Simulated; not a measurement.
# The substitutional impurity Li_Ca in CaO (Fm-3m) at charge −1, part 2 of 2

Aim: the structure, spin and electronic states of Li_Ca in CaO (Fm-3m) with charge −1. The model is a cell of 64 host atoms with 1 Ca taken out and 1 Li put in.

Plane-wave PAW DFT, PBE; relaxation and single points of a defect supercell at fixed charge in a uniform background.

So far: The structure; Geometry, PBE.

## Step 3: Single point on the relaxed structure

Level of this step: plane-wave PAW DFT, PBE; single point of a charged defect supercell on the structure relaxed with PBE; PAW set soft_1.

Defect states can disperse in a cell of this size, so the energy is taken again at a 2×2×2 shifted mesh, on the relaxed structure. This run also reports how far each state near the gap is spread.

The sampling is now a 2×2×2 shifted mesh.

File qm1.point/input.yaml:

```yaml
crystal:
  checkpoint: "../qm1.relax_smeared.run"
  host: checkpoint
total_charge: -1
basis:
  ecutwfc: 420
  xc_grid: 2
hamiltonian:
  xc: pbe
  pseudopotentials: { kind: paw, paw: { folder: soft_1 } }
kpoints:
  mp_grid: { grid: [2, 2, 2], shift: [0.5, 0.5, 0.5] }
scf:
  occupations: { method: fermi_dirac, width: 0.01 }
  max_iter: 80
output:
  forces: true
  eigenvalues: true
  charged_corrections:
    epsilon: 3.79
    static_epsilon: 16.74
    defect_position: [0.5, 0.5, 0.5]
  eigenstates: { localisation: true }
  populations: true
  band_densities: [{ bands: [v1, v1] }, { bands: [c1, c1] }]
  write_density: true
  write_potential: true
  volumetric_format: npy
  elf: true
checkpoint:
  read: "../qm1.relax_smeared.run"
  write: "../qm1.point.run"
  compress: false
  write_wavefunctions: false
  write_every: 100000
```

Started as:

```console
$ dft run input.yaml --threads 4 --pin off --max-ram 7536MiB --backend cpu --events-out ev --progress --plain --runs-dir out
```

Numbers of over 12 decimals in the logs are rounded to 6 here.

The log of the run:

```text
[...]
crystal.checkpoint: the structure is that of <dir>, a `relax` run, at its step 13: its result, under pbe at a charge of -1 e; 64 atoms read, 0 with a starting moment; crystal.structure_sha256 for this input is
[...]
Crystal: 64 atoms, lattice volume = 901.547 Å³
Basis set: ecut = 420 eV, 17557 PW (Γ), exchange–correlation on 144×144×144 points (8 copies of the dense FFT grid, shifted against one another)
Bands: 317, of which v1, the nominal top of the filled ones, is band 253 counted from 1 (252 counted from 0)
Symmetry: 1 space group operations
[...]
k-points: 4 of 8 (time reversal used)
[...]
Stability of the state it starts from, as read at its close in the unpolarized treatment: not read negative (Ritz values of 1 − χ₀K, real part plus size of imaginary part, from 1.1 to 1.4, by its mixing steps under no symmetry)
[...]
iter 1 solved again at ethr=1.70e-5 eV; its pass at ethr=3.10e-3 eV (dr2=8.61e-2 eV) is discarded
[...]
SCF iter   8: F=-74783.801546 eV  HF=-74783.801546 eV  |F-HF|=7.13e-9  |Δ(HF+E_count)|=   7.91e-8  Δρ=1.43e-6  dr2=1.73e-8  ethr=1.98e-11  ⟨swp⟩=6.0  Hψ=6216  notcnv=0
SCF 1 converged in 8 iterations: F = -74783.801546 eV  dr2 = 1.73e-8
[...]
SCF converged after 8 iterations
Free energy (F): -74783.801546 eV
[...]
Internal energy: -74783.801546 eV  (E = F + TS)
E sigma→0 (E₀):  -74783.801546 eV
Fermi energy:    9.341266 eV
[...]
--- Forces (eV/Å), atoms counted from 1 ---
  atom   1  Ca     0.00286334     0.00159060    -0.00220739
  atom   2  Ca     0.00287851    -0.01072013    -0.01059855
  [... 28 atoms left out ...]
  atom  31  O      0.06779278     0.00088316    -0.00072620
  [... 14 atoms left out ...]
  atom  46  O      0.00141917     0.06781416    -0.00086551
  [... 3 atoms left out ...]
  atom  50  Ca    -0.00092381     0.04882899    -0.04902680
  atom  51  Ca     0.04949662    -0.00133143    -0.04765357
  [... 1 atom left out ...]
  atom  53  O      0.00008561     0.00005309     0.10550495
  [... 3 atoms left out ...]
  atom  57  Li    -0.01488107    -0.01467723     0.01487720
  [... 2 atoms left out ...]
  atom  60  Ca     0.04923052     0.04765710     0.00123243
  atom  61  O      0.00129705     0.00078009    -0.06643039
  atom  62  O      0.00010903    -0.10465329    -0.00052482
  atom  63  O     -0.10472789    -0.00033113     0.00009916
  [... 1 atom left out ...]
  max |Σ_I F_I| component: 8.80e-5 eV/Å
--- Charged-cell corrections in eV (Makov–Payne, q = -1.000 e, ε = 3.790 of the electrons, 16.740 with the ions) ---
[...]
E_corr1          = +0.557945  (monopole, q²α_M/2εL)
  F Makov-Payne    = n/a  (the rows are of the electrons' constant alone; dft place-levels tells what screens the charge)
[...]
--- Band table (eV) ---
[...]
[... further k-points left out ...]
--- Löwdin populations: 64 sites ---
  site symbol       q [e]
     0     Ca      8.3578
     1     Ca      8.3582
  [... 28 atoms left out ...]
    30      O      7.3263
  [... 14 atoms left out ...]
    45      O      7.3263
  [... 3 atoms left out ...]
    49     Ca      8.3550
    50     Ca      8.3550
  [... 1 atom left out ...]
    52      O      7.3268
  [... 3 atoms left out ...]
    56     Li      2.3464
  [... 2 atoms left out ...]
    59     Ca      8.3550
    60      O      7.3263
    61      O      7.3267
    62      O      7.3267
  [... 1 atom left out ...]
  spilling = 0.019604 (of n_electrons = 506.000000)
--- Band densities, each state counted as filled ---
  window                                       electrons  max residual (eV)  cut levels
  bands: [v1, v1]                               2.000000             2.4e-9           1
  bands: [c1, c1]                               2.000000             2.6e-4           0
```

Elapsed: 1.7 min, on 4 threads of Arm Neoverse V2, shared host; peak memory 4.9 GiB.

Under PBE at a 2×2×2 shifted mesh the largest force component on this structure is 0.11 eV/Å, so it isn't at rest in these settings.

States next to the filling edge at the first k-point, on the run's own zero (eigenstates.tsv). The participation number counts the atoms that a state is spread over, of 64; bands count from 0.

```csv
spin,band,energy (eV),occupation,participation,largest share on,share
both,247,6.928,2.00,26.8,O53,0.09
both,248,6.970,2.00,25.8,O21,0.05
both,249,7.010,2.00,27.0,O62,0.09
both,250,7.010,2.00,27.2,O53,0.10
both,251,7.173,2.00,17.2,O62,0.12
both,252,7.177,2.00,16.7,O53,0.16
both,253,11.505,0.00,53.7,Ca1,0.03
both,254,11.515,0.00,52.9,Ca1,0.03
both,255,11.519,0.00,53.3,Ca1,0.03
both,256,12.008,0.00,52.3,Ca12,0.03
both,257,12.024,0.00,51.5,Ca50,0.03
```

Under PBE at the first k-point of a 2×2×2 shifted mesh, the highest filled state is spread over 17 of 64 atoms, and the lowest empty one, 4.33 eV above it, is spread over 54 of 64 atoms.

Löwdin populations of the atoms near the centre, and their excess over far atoms of the same element, which can also hold differences between inequivalent host sites (the log counts sites from 0):

```csv
atom,distance from the centre (Å),electrons,excess
Li57,0.25,2.346,-
O61,2.42,7.326,-0.008
O31,2.42,7.326,-0.008
O46,2.42,7.326,-0.008
O62,2.52,7.327,-0.007
O63,2.52,7.327,-0.007
O53,2.53,7.327,-0.007
Ca60,3.35,8.355,-0.003
```

Smooth density of the highest filled band in the ac plane at fractional y = 0.500, through the centre, with atoms of Ca and O and Li within 0.45 Å of it.

Values in Å⁻³, 13 rows by 16 columns, each cell a mean:
```
0.00 0.00 0.00 0.01 0.03 0.01 0.00 0.00 0.00 0.00 0.00 0.01 0.04 0.01 0.00 0.00
0.00 0.00 0.00 0.00 0.00 0.00 0.00 0.01 0.01 0.00 0.00 0.00 0.00 0.00 0.00 0.00
0.02 0.00 0.00 0.00 0.00 0.00 0.01 0.06 0.07 0.01 0.00 0.00 0.00 0.00 0.00 0.03
0.04 0.01 0.00 0.00 0.00 0.00 0.00 0.05 0.11 0.01 0.00 0.00 0.00 0.00 0.00 0.02
0.00 0.00 0.00 0.00 0.00 0.00 0.00 0.01 0.01 0.00 0.00 0.00 0.00 0.00 0.00 0.00
0.00 0.00 0.01 0.03 0.02 0.01 0.00 0.00 0.00 0.00 0.01 0.04 0.03 0.02 0.00 0.00
0.00 0.00 0.01 0.10 0.13 0.03 0.00 0.00 0.00 0.00 0.01 0.12 0.16 0.07 0.01 0.00
0.00 0.00 0.00 0.01 0.01 0.01 0.00 0.00 0.00 0.00 0.00 0.01 0.01 0.01 0.00 0.00
0.00 0.00 0.00 0.00 0.00 0.00 0.00 0.02 0.03 0.00 0.00 0.00 0.00 0.00 0.00 0.01
0.05 0.01 0.00 0.00 0.00 0.00 0.01 0.09 0.14 0.01 0.00 0.00 0.00 0.00 0.00 0.04
0.02 0.01 0.00 0.00 0.00 0.00 0.00 0.05 0.11 0.01 0.00 0.00 0.00 0.00 0.00 0.01
0.00 0.00 0.00 0.00 0.00 0.00 0.00 0.00 0.01 0.00 0.00 0.00 0.00 0.00 0.00 0.00
0.00 0.00 0.00 0.03 0.03 0.00 0.00 0.00 0.00 0.00 0.00 0.03 0.04 0.00 0.00 0.00
```
Columns run along a (9.7 Å), rows up along c (9.7 Å). Atoms in or near the plane, at fractional coordinates: Ca at (0.00, 0.00), Ca at (0.26, 0.25), O at (0.00, 0.25), O at (0.25, 0.00), Ca at (0.00, 0.50), Ca at (0.25, 0.75), O at (0.00, 0.75), O at (0.25, 0.50), Ca at (0.50, 0.00), Ca at (0.75, 0.25), O at (0.50, 0.24), O at (0.75, 0.00), Li at (0.49, 0.51), Ca at (0.75, 0.74) and more.

Smooth density of the lowest empty band in the ac plane at fractional y = 0.500, through the centre, with atoms of Ca and O and Li within 0.45 Å of it.

Ten steps, logarithmic in the rise over the least value, from '0' (0.01 × 1e-3 Å⁻³) to '9' (8.34 × 1e-3 Å⁻³), each cell a mean:
```
997435764336889853356533579
777543334456767765332334677
256554224555523555531355554
334566546654333355653565543
643468888642466335788875335
762248998523688523799863136
753357998644787534789974457
434567778654443445777875555
245555345554311345553455554
466543244443200234442245666
886533565422100122355444578
985235886310000001367753479
986435775211000011256643478
776542444332100223333234577
355554234443201244542345554
234566556654311345664665544
643468888644454345788865445
752247998523576423799962136
743358999632476324789974346
434567667653454235666776555
245555335555432455542456554
466553134556644655431355666
887544455557888764444555689
986336776336899742467753479
```
Columns run along a (9.7 Å), rows up along c (9.7 Å). Atoms in or near the plane, at fractional coordinates: Ca at (0.00, 0.00), Ca at (0.26, 0.25), O at (0.00, 0.25), O at (0.25, 0.00), Ca at (0.00, 0.50), Ca at (0.25, 0.75), O at (0.00, 0.75), O at (0.25, 0.50), Ca at (0.50, 0.00), Ca at (0.75, 0.25), O at (0.50, 0.24), O at (0.75, 0.00), Li at (0.49, 0.51), Ca at (0.75, 0.74) and more.

ELF in the ac plane at fractional y = 0.500, through the centre, with atoms of Ca and O and Li within 0.45 Å of it. It is the smooth field of the valence electrons, not physical close to the nuclei.

Ten even steps from '_' (0.16 × 1e-1) to '@' (9.78 × 1e-1), each cell a mean:
```
%%%%++..++%%****%%++__++%%%%%%%%::::####**####--::##%%
##**::__==########==__::**####++__..**##%%##**::__==##
....____..::::::::..____......______..::::::::______..
++++--____..----::____--++++++==..__..::--::____..==++
##%%**....##%%%%##--..**%%##%%##--..++%%%%%%==__--##%%
==####::--%%%%%%%%++..####++**%%==::##%%%%%%##..==%%**
**%%##::--%%%%%%%%==..**%%**##%%--..##%%%%%%**..==####
####++....++####**::__++##%%%%##::__==######--__::**##
::::..____....::..____::==++++--..____..::..______..::
==--____::==++++==::______________..--==++++==..__..--
%%%%==..==%%######**::__--**--____--**%%##%%##--..**%%
##%%**..++%%++++%%##--__##@@**__..++####++**%%==::##%%
%%%%++..++%%****%%##--__--++::__..==##%%**##%%==::##%%
##**::__==######**++::____________::++######**--__==##
....____..::::::....____..::::..____....::::::______..
++++--____::====--____::++****==..__::==++--..__..==++
##%%**..::##%%%%%%==__++##%%%%##::..**%%%%%%++__--##%%
==####::--%%%%%%%%++..**##++**%%==::##%%##%%##..==%%**
**####::::%%%%%%%%==..####++**%%==..**%%%%%%**..==%%##
####++..__==####++....**##%%%%##--__--**##**::__--**##
::::..______....______::------::..____......______..::
==::____::++++++==::____::----..__..--++++++==..__..--
%%%%==__==%%%%%%##++__--##%%%%**..::**%%%%%%##::..**%%
##%%**..++%%++++%%**..**%%%%%%%%--::####==**##--::%%%%
```
Columns run along a (9.7 Å), rows up along c (9.7 Å). Atoms in or near the plane, at fractional coordinates: Ca at (0.00, 0.00), Ca at (0.26, 0.25), O at (0.00, 0.25), O at (0.25, 0.00), Ca at (0.00, 0.50), Ca at (0.25, 0.75), O at (0.00, 0.75), O at (0.25, 0.50), Ca at (0.50, 0.00), Ca at (0.75, 0.25), O at (0.50, 0.24), O at (0.75, 0.00), Li at (0.49, 0.51), Ca at (0.75, 0.74) and more.

From the caveats of place-levels on the PBE run of this state at a 2×2×2 shifted mesh, each cut to its opening words:

- charge −1: it parts from the run at its places by a charge that spreads by about 3 Å along one vector (1.7 Å or more is wide), by its potential at epsilon 3.79, taken for [...]

## Step 4: Summary of results

```yaml
charge: −1
total_moment: none, the run has no spin polarisation
energy_gained_in_the_first_finished_relaxation_of_this_state_as_set_up: 0.53 eV, from the randomly displaced start
largest_displacement_from_the_ideal_sites: 0.25 Å
neighbours_of_li57: O 2.28, O 2.29, O 2.29, O 2.67, O 2.67, O 2.68 Å
move_of_li57_off_its_site: 0.25 Å
highest_filled_state_at_the_first_k_point: spread over 17 of 64 atoms
lowest_empty_state_at_the_first_k_point: 4.33 eV above it, spread over 54 of 64 atoms
```

**Reading.** At charge −1 the cell relaxes by 0.53 eV from its start (a figure that depends in part on that start) in its first finished relaxation; after the last one (PBE) atoms stand up to 0.25 Å from the ideal sites; at the first k-point the highest filled state is spread over 17 of 64 atoms and the lowest empty one lies 4.33 eV above it. place-levels (PBE) holds charge −1 at 0 μB. The energy fell by 0.525 eV from the randomly displaced start; against the sites as typed, Li57 ends farthest off, by 0.25 Å, once the mean shift is taken out. Against a neutral run at the same places, place-levels reads the difference in charge as wide (3.05 Å where it is widest against the cell, wide from 1.67 Å); the carrier so read can be that of either run. Keep in mind: PBE makes the gap too small and tends to spread out bound carriers; force components of up to 0.11 eV/Å remain in a run at the final settings.

[Logs are printed without paths, hosts, clocks, repeated set-up lines and the standing remarks that a program may print on its own settings, such as how far it seeks lower states.]

[Hosts, paths, dates, database ids (printed as entryN), source tags and the programs' standing remarks are cut or masked in the printed files.]

[A defect's name tells the site on which it was built; relaxed atoms can leave that site.]

[For some hosts the program warned that the k-mesh of the response run may be too coarse for force constants and the static dielectric constant; such warnings are not shown here.]
